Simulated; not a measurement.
**Li (P6/mmm, 3 atoms in the cell): phonon inputs changed**

Aim: a phonon run on Li (P6/mmm, 3 atoms in the cell) at the usual settings, then tests of other inputs against it.

Main program and level: unnamed code; DFT PBEsol+D4, scalar-relativistic, plane waves, PAW.

This is a report of a sequence of runs, with most program output left out.

This is not the structure that Li takes at ambient pressure and room temperature (bcc); it is a model or a phase of other conditions.

### Step 1. The structure

The structure is hexagonal, space group P6/mmm (No. 191). Conventional cell: a = 4.915 Å, b = 4.915 Å, c = 2.882 Å, α = 90.00°, β = 90.00°, γ = 120.00°. Nearest to Li lie 14 Li at 2.88 to 3.18 Å. Nearest to Li lie 11 Li at 2.84 to 3.18 Å.

### Step 2. Modes at Γ

The cell comes from relaxations at this level that are not shown. The zone centre comes first: it holds the modes that light can see, as far as symmetry allows. No field response is asked, since the mesh shows no gap.

File input.yaml:

```yaml
crystal:
  lattice:
    - [4.9149310094, 0.0, 0.0]
    - [-2.4574655047, 4.256455112, 0.0]
    - [0.0, 0.0, 2.8822033485]
  atoms:
    - { symbol: Li, position: [0.0, 0.0, 0.0] }
    - { symbol: Li, position: [0.6666666667, 0.3333333333, 0.5] }
    - { symbol: Li, position: [0.3333333333, 0.6666666667, 0.5] }
kpoints:
  mp_grid: { grid: [10, 10, 16] }
hamiltonian:
  xc: pbesol
  dispersion: d4
scf:
  occupations: { method: methfessel_paxton, width: 0.15 }
output:
  eigenvalues: true
phonons:
  method: dfpt
```

Command:

```bash
> dft run input.yaml --threads 4 --pin off --max-ram 7168MiB --backend cpu --events-out ev --progress --plain --runs-dir out
```

The job ended after 27 s (4 threads of Arm Neoverse N1, shared host; peak memory 0.7 GiB).

This step gave:

```
volume per atom                                         : 20.10 Å³
gap on the k-mesh                                       : 0 eV
sum-rule residual before enforcement                    : 3.21e-6 eV/Å²
point group                                             : 6/mmm
highest optical mode at the zone centre (no LO-TO term) : 308.9 cm⁻¹
lowest optical zone-centre mode                         : -100.6 cm⁻¹
```

Patterns of degenerate modes are one choice out of their space. Modes at Γ (negative means imaginary):

```
mode  frequency (cm⁻¹)  symmetry
   1            -100.6       B1g
   2               0.0  acoustic
   3               0.0  acoustic
   4               0.0  acoustic
   5             170.1       A2u
   6             272.5       E1u
   7             272.5       E1u
   8             308.9       E2g
   9             308.9       E2g
```

Displacements in mode 1 (-100.6 cm⁻¹), the largest set to 1:
```
Li1  0.00  0.00  0.00
Li2  0.00  0.00  1.00
Li3  0.00  0.00 -1.00
```

Displacements in mode 7 (272.5 cm⁻¹), the largest set to 1:
```
Li1  0.00  1.00  0.00
Li2  0.00 -0.50  0.00
Li3  0.00 -0.50  0.00
```

Before it was imposed, the acoustic sum rule was missed by 3.2e-6 eV/Å². Small misses are needed for a sound result but don't prove that mesh and cutoff are converged. The lowest optical mode is imaginary, 100.6i cm⁻¹, so the energy falls along it.

### Step 3. Phonons on a q mesh

Stability and thermal properties need the whole zone. Linear response on a 2×2×4 q mesh gives force constants as far as a supercell of that size would.

Edit input.yaml of step 2 so:

```diff
@@ -20 +20,9 @@
   method: dfpt
+  qmesh: [2, 2, 4]
+  temperatures: { t_max: 1000, t_step: 50 }
+  qpath:
+    path:
+      - [[0.0, 0.0, 0.0], [0.5, 0.0, 0.0], [0.33333333, 0.33333333, 0.0], [0.0, 0.0, 0.0], [0.0, 0.0, 0.5], [0.5, 0.0, 0.5], [0.33333333, 0.33333333, 0.5], [0.0, 0.0, 0.5]]
+      - [[0.5, 0.0, 0.5], [0.5, 0.0, 0.0]]
+      - [[0.33333333, 0.33333333, 0.5], [0.33333333, 0.33333333, 0.0]]
+    npoints: 10
```

Run time: 3 min. Hardware: 4 threads; peak memory 0.88 GiB.

This step gave:

```yaml
sum_rule_residual_before_enforcement: 3.28e-6 eV/Å²
lowest_frequency_on_the_path: -100.6 cm⁻¹
highest_frequency_on_the_path_or_at_a_solved_wavevector: 358.1 cm⁻¹
lowest_mode_on_the_q_mesh_acoustic_modes_at_gamma_apart: -100.6 cm⁻¹
```

Frequencies (cm⁻¹) solved at each irreducible wavevector; negative means imaginary. Frequencies by wavevector, by row:

```
q in reciprocal lattice units  star  mode 1  mode 2  mode 3  mode 4  mode 5  mode 6  mode 7  mode 8  mode 9
                        0 0 0     1  -100.6       0       0       0   170.1   272.5   272.5   308.9   308.9
                     0 0 0.25     2    60.1    60.1   204.2   219.1   256.8   256.8   289.2   309.4   309.4
                     0 0 -0.5     1     146     146   232.7   232.7   303.6   332.6   332.6   339.9   345.2
                     0 -0.5 0     3   -64.7    57.9   141.9   159.8     164   190.8   231.1   263.4   329.8
                  0 -0.5 0.25     6   137.5   139.9     199   212.9   214.7   242.6     250   293.7   323.5
                  0 -0.5 -0.5     3    74.6   151.4   176.5   207.2   236.4   313.6   314.2   324.2     346
```

Symmetry leaves 6 wavevectors to solve. The lowest mode among them, the acoustic zeros apart, lies at Γ and is imaginary, 100.6i cm⁻¹, so the energy falls along it.

### Step 4. Test: a larger cell

The change under test: a larger cell. A larger cell should soften most modes. Against the base run the input also has a 2×2×2 q mesh and a cap on SCF iterations.

Edit input.yaml of step 3 so:

```diff
@@ -2,5 +2,5 @@
   lattice:
-    - [4.9149310094, 0.0, 0.0]
-    - [-2.4574655047, 4.256455112, 0.0]
-    - [0.0, 0.0, 2.8822033485]
+    - [5.2098268699, 0.0, 0.0]
+    - [-2.6049134349, 4.5118424187, 0.0]
+    - [0.0, 0.0, 3.0551355494]
   atoms:
@@ -16,2 +16,3 @@
   occupations: { method: methfessel_paxton, width: 0.15 }
+  max_iter: 50
 output:
@@ -20,3 +21,3 @@
   method: dfpt
-  qmesh: [2, 2, 4]
+  qmesh: [2, 2, 2]
   temperatures: { t_max: 1000, t_step: 50 }
```

Elapsed: 1.9 min, on 4 threads; peak memory 0.7 GiB.

The run was cut off at the time limit after its SCF cycle had converged; no result of it is taken.

The program's message: “Warning: RAYON”

The fault put into the input: a cell 6 % too long on each side.

### Step 5. Test: a typed displacement of 0.0005 Å

The change under test: a typed displacement of 0.0005 Å. A short step drowns in force noise and a long one picks up anharmonic terms. Against the base run the input also has finite displacements, to which this key belongs, in place of linear response, in a 2×2×2 supercell.

Edit input.yaml of step 4 so:

```diff
@@ -2,5 +2,5 @@
   lattice:
-    - [5.2098268699, 0.0, 0.0]
-    - [-2.6049134349, 4.5118424187, 0.0]
-    - [0.0, 0.0, 3.0551355494]
+    - [4.9149310094, 0.0, 0.0]
+    - [-2.4574655047, 4.256455112, 0.0]
+    - [0.0, 0.0, 2.8822033485]
   atoms:
@@ -16,3 +16,2 @@
   occupations: { method: methfessel_paxton, width: 0.15 }
-  max_iter: 50
 output:
@@ -20,4 +19,4 @@
 phonons:
-  method: dfpt
-  qmesh: [2, 2, 2]
+  method: fd
+  supercell: [2, 2, 2]
   temperatures: { t_max: 1000, t_step: 50 }
@@ -29 +28,2 @@
     npoints: 10
+  amplitude: 0.0005
```

Wall time 2.1 min (4 threads); peak memory 1.9 GiB; 8.1 min of CPU time.

This step gave:

| Item | Value |
| --- | --- |
| atoms in the supercell | 24 |
| sum-rule residual before enforcement | 2.76e-5 eV/Å² |

Patterns of degenerate modes are one choice out of their space. Modes at Γ (negative means imaginary):

(Unchanged from step 2.)

With finite displacements and a typed displacement of 0.0005 Å in place of linear response, the modes at Γ move by less than 0.1 cm⁻¹.

### Step 6. Test: coarser exchange-correlation grid

The change under test: coarser exchange-correlation grid. A coarse grid for exchange and correlation breaks translation symmetry slightly, which shows in the acoustic modes. Against the base run the input also has a 2×2×2 q mesh.

Edit input.yaml of step 5 so:

```diff
@@ -19,4 +19,4 @@
 phonons:
-  method: fd
-  supercell: [2, 2, 2]
+  method: dfpt
+  qmesh: [2, 2, 2]
   temperatures: { t_max: 1000, t_step: 50 }
@@ -28,2 +28,3 @@
     npoints: 10
-  amplitude: 0.0005
+basis:
+  xc_grid: 1
```

It took 1.9 min on 4 threads; peak memory 0.68 GiB.

The run was cut off at the time limit after its SCF cycle had converged; no result of it is taken.

The program's message: “Warning: RAYON”

### Step 7. Test: response accuracy high

The change under test: response accuracy high. The key sets when the response loops end. Against the base run the input also has a 2×2×2 q mesh.

Edit input.yaml of step 6 so:

```diff
@@ -28,3 +28,2 @@
     npoints: 10
-basis:
-  xc_grid: 1
+  response_accuracy: high
```

Elapsed: 1.8 min, on 4 threads; peak memory 0.64 GiB.

Numbers from this step:

```yaml
sum_rule_residual_before_enforcement: 3.80e-6 eV/Å²
```

Frequencies (cm⁻¹) solved at each irreducible wavevector; negative means imaginary. Frequencies by wavevector, by row:

```
q in reciprocal lattice units  star  mode 1  mode 2  mode 3  mode 4  mode 5  mode 6  mode 7  mode 8  mode 9
                        0 0 0     1  -100.6       0       0       0   170.1   272.5   272.5   308.9   308.9
                     0 0 -0.5     1     146     146   232.7   232.7   303.6   332.6   332.6   339.9   345.2
                     0 -0.5 0     3   -64.7    57.9   141.9   159.8     164   190.8   231.1   263.4   329.8
                  0 -0.5 -0.5     3    74.6   151.4   176.5   207.2   236.4   313.6   314.2   324.2     346
```

Patterns of degenerate modes are one choice out of their space. Modes at Γ (negative means imaginary):

(Unchanged from step 2.)

With response accuracy high the modes at Γ move by less than 0.1 cm⁻¹.

### Step 8. What came out

```json
{
 "highest optical mode at the zone centre (no LO-TO term), base": "309 cm⁻¹",
 "lowest optical zone-centre mode, base": "-101 cm⁻¹",
 "highest optical mode at the zone centre (no LO-TO term), a typed displacement of 0.0005 Å": "309 cm⁻¹",
 "lowest optical zone-centre mode, a typed displacement of 0.0005 Å": "-101 cm⁻¹",
 "highest optical mode at the zone centre (no LO-TO term), response accuracy high": "309 cm⁻¹",
 "lowest optical zone-centre mode, response accuracy high": "-101 cm⁻¹"
}
```

With a larger cell the run was stopped at its time limit after 114 s, which says nothing on the setting. With finite displacements and a typed displacement of 0.0005 Å in place of linear response, the modes at Γ move by less than 0.1 cm⁻¹. With coarser exchange-correlation grid the run was stopped at its time limit after 114 s, which says nothing on the setting. With response accuracy high the modes at Γ move by less than 0.1 cm⁻¹. The base run itself has imaginary modes: it ran to its end, but the structure is not a minimum. With no gap, or one that is small against the smearing, the frequencies hang on the k mesh and the smearing, most of all near Kohn anomalies. In the phonons the program treats the change of the C6 weights of the dispersion term with coordination only in part. These are harmonic frequencies at zero temperature: anharmonic shifts, linewidths and thermal expansion are left out.

[Logs are printed without paths, hosts, clocks, repeated set-up lines and the standing remarks that a program may print on its own settings, such as how far it seeks lower states.]

[Hosts, paths, dates, database ids (printed as entryN), source tags and the programs' standing remarks are cut or masked in the printed files.]
